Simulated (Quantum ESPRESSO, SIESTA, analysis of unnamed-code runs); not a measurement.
# V_Ca in CaF2 (Fm-3m): how far do the levels depend on the basis and the k-points? (SIESTA)

Question: at which Fermi levels does V_Ca in CaF2 (Fm-3m) change its charge, and how much of the answer depends on the basis and the k-points? The model is a cell of 81 host atoms with 1 Ca taken out.

Method: SIESTA numerical-orbital DFT, PBEsol, DZP basis, PseudoDojo 0.4.1 potentials converted to PSML; charged supercells in a uniform background, point-charge correction with alignment at far sites, in SIESTA 5.4.2.

## (1) Starting point

The cell holds 80 atoms: 26 Ca and 54 F. Its edges and angles: a = 11.690 Å, b = 11.690 Å, c = 11.690 Å, α = 60.0°, β = 60.0°, γ = 60.0°. It derives from CaF2 (space group Fm-3m). Nearest the centre at fractional (0.667, 0.333, 0.667): F45 at 2.39 Å, F59 at 2.39 Å, F35 at 2.39 Å, F69 at 2.39 Å, F63 at 2.39 Å, F41 at 2.39 Å, F32 at 2.39 Å, F71 at 2.39 Å.

Structure file:

```xyz
80
Lattice="0.0005 8.2661 8.2661 8.2661 0.0005 8.2661 8.2661 8.2661 0.0005" Properties=species:S:1:pos:R:3 pbc="T T T"
Ca    0.0000    0.0000    0.0000
F     4.1332    4.1332    4.1332
F     1.3777    1.3777    1.3777
Ca    2.7554    2.7554    0.0002
F     6.8886    6.8886    4.1333
F     4.1331    4.1331    1.3779
Ca    5.5108    5.5108    0.0003
F     9.6439    9.6439    4.1335
F     6.8885    6.8885    1.3780
Ca    2.7554    0.0002    2.7554
F     6.8886    4.1333    6.8886
F     4.1331    1.3779    4.1331
Ca    5.5108    2.7555    2.7555
F     9.6439    6.8887    6.8887
F     6.8885    4.1333    4.1333
Ca    8.2661    5.5109    2.7557
F    12.3993    9.6441    6.8889
F     9.6439    6.8886    4.1334
Ca    5.5108    0.0003    5.5108
F     9.6439    4.1335    9.6439
F     6.8885    1.3780    6.8885
Ca    8.2661    2.7557    5.5109
F    12.3993    6.8889    9.6441
F     9.6439    4.1334    6.8886
Ca   11.0215    5.5111    5.5111
F    15.1547    9.6443    9.6443
F    12.3992    6.8888    6.8888
Ca    0.0002    2.7554    2.7554
F     4.1333    6.8886    6.8886
F     1.3779    4.1331    4.1331
Ca    2.7555    5.5108    2.7555
F     6.8887    9.6439    6.8887
F     4.1333    6.8885    4.1333
Ca    5.5109    8.2661    2.7557
F     9.6441   12.3993    6.8889
F     6.8886    9.6439    4.1334
Ca    2.7555    2.7555    5.5108
F     6.8887    6.8887    9.6439
F     4.1333    4.1333    6.8885
Ca    5.5109    5.5109    5.5109
F     9.6441    9.6441    9.6441
F     6.8886    6.8886    6.8886
Ca    8.2663    8.2663    5.5111
F    12.3995   12.3995    9.6443
F     9.6440    9.6440    6.8888
Ca    5.5109    2.7557    8.2661
F     9.6441    6.8889   12.3993
F     6.8886    4.1334    9.6439
Ca    8.2663    5.5111    8.2663
F    12.3995    9.6443   12.3995
F     9.6440    6.8888    9.6440
Ca   11.0217    8.2664    8.2664
F    15.1549   12.3996   12.3996
F    12.3994    9.6442    9.6442
Ca    0.0003    5.5108    5.5108
F     4.1335    9.6439    9.6439
F     1.3780    6.8885    6.8885
Ca    2.7557    8.2661    5.5109
F     6.8889   12.3993    9.6441
F     4.1334    9.6439    6.8886
Ca    5.5111   11.0215    5.5111
F     9.6443   15.1547    9.6443
F     6.8888   12.3992    6.8888
Ca    2.7557    5.5109    8.2661
F     6.8889    9.6441   12.3993
F     4.1334    6.8886    9.6439
Ca    5.5111    8.2663    8.2663
F     9.6443   12.3995   12.3995
F     6.8888    9.6440    9.6440
F    12.3996   15.1549   12.3996
F     9.6442   12.3994    9.6442
Ca    5.5111    5.5111   11.0215
F     9.6443    9.6443   15.1547
F     6.8888    6.8888   12.3992
Ca    8.2664    8.2664   11.0217
F    12.3996   12.3996   15.1549
F     9.6442    9.6442   12.3994
Ca   11.0218   11.0218   11.0218
F    15.1550   15.1550   15.1550
F    12.3995   12.3995   12.3995
```

The host's dielectric constants go in as inputs: 2.32 for the electrons alone, 8.09 with the ions, from a response run on this crystal (DFPT, PBEsol, Quantum ESPRESSO) at that run's own cell.

The cell's shortest repeat is 11.7 Å.

The primitive cell was relaxed at this level beforehand, to 41.83 Å³.

The defect-free supercell was relaxed beforehand, from displaced atoms: they ended at most 0.01 Å from the sites they started about, so the symmetric structure holds.

## (2) Band edges

Levels are counted from the valence top, which comes from the unit cell, dense mesh; the energy of the host comes from the defect-free supercell at the defects' own k-points, so that the host's part of the sampling error cancels.

Input file host.fdf:

```
SystemName                      CaF2
SystemLabel                     host
NumberOfSpecies                 2
NumberOfAtoms                   3
%block ChemicalSpeciesLabel
  1   20 Ca
  2    9 F
%endblock ChemicalSpeciesLabel
LatticeConstant                 1.0 Ang
%block LatticeVectors
     0.000158000     2.755377000     2.755377000
     2.755377000     0.000158000     2.755377000
     2.755377000     2.755377000     0.000158000
%endblock LatticeVectors
AtomicCoordinatesFormat         Fractional
%block AtomicCoordinatesAndAtomicSpecies
     0.000000000     0.000000000     0.000000000  1
     0.750001270     0.750001270     0.750001270  2
     0.249998730     0.249998730     0.249998730  2
%endblock AtomicCoordinatesAndAtomicSpecies
%block kgrid.MonkhorstPack
   10   0   0  0.00
    0  10   0  0.00
    0   0  10  0.00
%endblock kgrid.MonkhorstPack
XC.Functional                   GGA
XC.Authors                      PBEsol
PAO.BasisSize                   DZP
PAO.EnergyShift                 0.005 Ry
Mesh.Cutoff                     300 Ry
OccupationFunction              FD
ElectronicTemperature           0.01 eV
MaxSCFIterations                150
SCF.MustConverge                true
SCF.Mixer.Method                Pulay
SCF.Mixer.Weight                0.2
SCF.Mixer.History               10
SCF.DM.Tolerance                1.0e-4
SCF.H.Tolerance                 1.0e-3 eV
WriteForces                     true
Charge.Mulliken                 end
```

Run with:

```console
OMP_NUM_THREADS=1 siesta host.fdf > host.out
```

Output:

```text
Version         : 5.4.2

                           ***********************
                           *  WELCOME TO SIESTA  *
                           ***********************

[...]
reinit: Reading from file host.fdf

reinit: -----------------------------------------------------------------------
reinit: System Name: CaF2
reinit: -----------------------------------------------------------------------
reinit: System Label: host
reinit: -----------------------------------------------------------------------

initatom: Reading input for the pseudopotentials and atomic orbitals ----------
Species number:   1 Atomic number:   20 Label: Ca
Species number:   2 Atomic number:    9 Label: F

[... pseudopotential checks and orbital generation ...]

prinput: Basis input

PAO.BasisType split

%block ChemicalSpeciesLabel
    1   20 Ca                      # Species index, atomic number, species label
    2    9 F                       # Species index, atomic number, species label
%endblock ChemicalSpeciesLabel

%block PAO.Basis                 # Define Basis set
# WARNING: This information might be incomplete!
[...]
(Free)E + p*V (eV/cell)    -2393.3425
Target enthalpy (eV/cell)    -2393.3385
[...]
siesta: Final energy (eV):
siesta:  Band Struct. =    -510.388188
siesta:       Kinetic =    1243.194237
siesta:       Hartree =     615.950871
siesta:         Exch. =    -461.727381
siesta:         Corr. =     -33.750327
siesta:   Exch.-corr. =    -495.477708
siesta:  Ion-electron =   -2459.297160
siesta:       Ion-ion =   -1297.708697
siesta:         Total =   -2393.338457
siesta:         Fermi =      -6.660016
[...]
siesta: Stress tensor (static) (eV/Ang**3):
siesta:     0.000095   -0.000019   -0.000019
siesta:    -0.000019    0.000095   -0.000019
siesta:    -0.000019   -0.000019    0.000095
[...]
siesta: Cell volume =         41.834610 Ang**3
[...]
siesta: Pressure (static):
siesta:                Solid            Molecule  Units
siesta:          -0.00000104         -0.00000112  Ry/Bohr**3
siesta:          -0.00009549         -0.00010248  eV/Ang**3
siesta:          -0.15299696         -0.16419789  kBar
[...]
mulliken: Qtot =       24.000

Mulliken Atomic Populations:
Atom #   charge [q] valence [e]  Species
     1     1.298671    8.701329  Ca
     2    -0.649335    7.649335  F
     3    -0.649335    7.649335  F
 Total     0.000000

Job completed
```

Wall time 15 s (1 MPI rank of Arm Neoverse V1, shared host); peak memory 0.19 GiB.

The gap at this level is 6.52 eV.

Test of the sampling: at one point at (¼, ¼, ¼) the host's energy lies 1 meV an atom below its value on the primitive cell's dense mesh, close enough for the relaxations.

(Part 1 of 3 ends here.)

[Logs are printed without paths, hosts, clocks, repeated set-up lines and the standing remarks that a program may print on its own settings, such as how far it seeks lower states.]

[Hosts, paths, dates, database ids (printed as entryN), source tags and the programs' standing remarks are cut or masked in the printed files.]

[For some hosts the program warned that the k-mesh of the response run may be too coarse for force constants and the static dielectric constant; such warnings are not shown here.]

[Charge tables in the logs are Mulliken or Hirshfeld populations, whose sizes and signs can differ; where basis functions stand at a vacancy, SIESTA counts their charge against the missing atom's valence.]

[In relaxation paths of CP2K, step 0 can be the structure after the first move, since the trajectory file begins there, and the last row can be the final structure solved once more.]

[This study's Quantum ESPRESSO runs used version 7.5.]
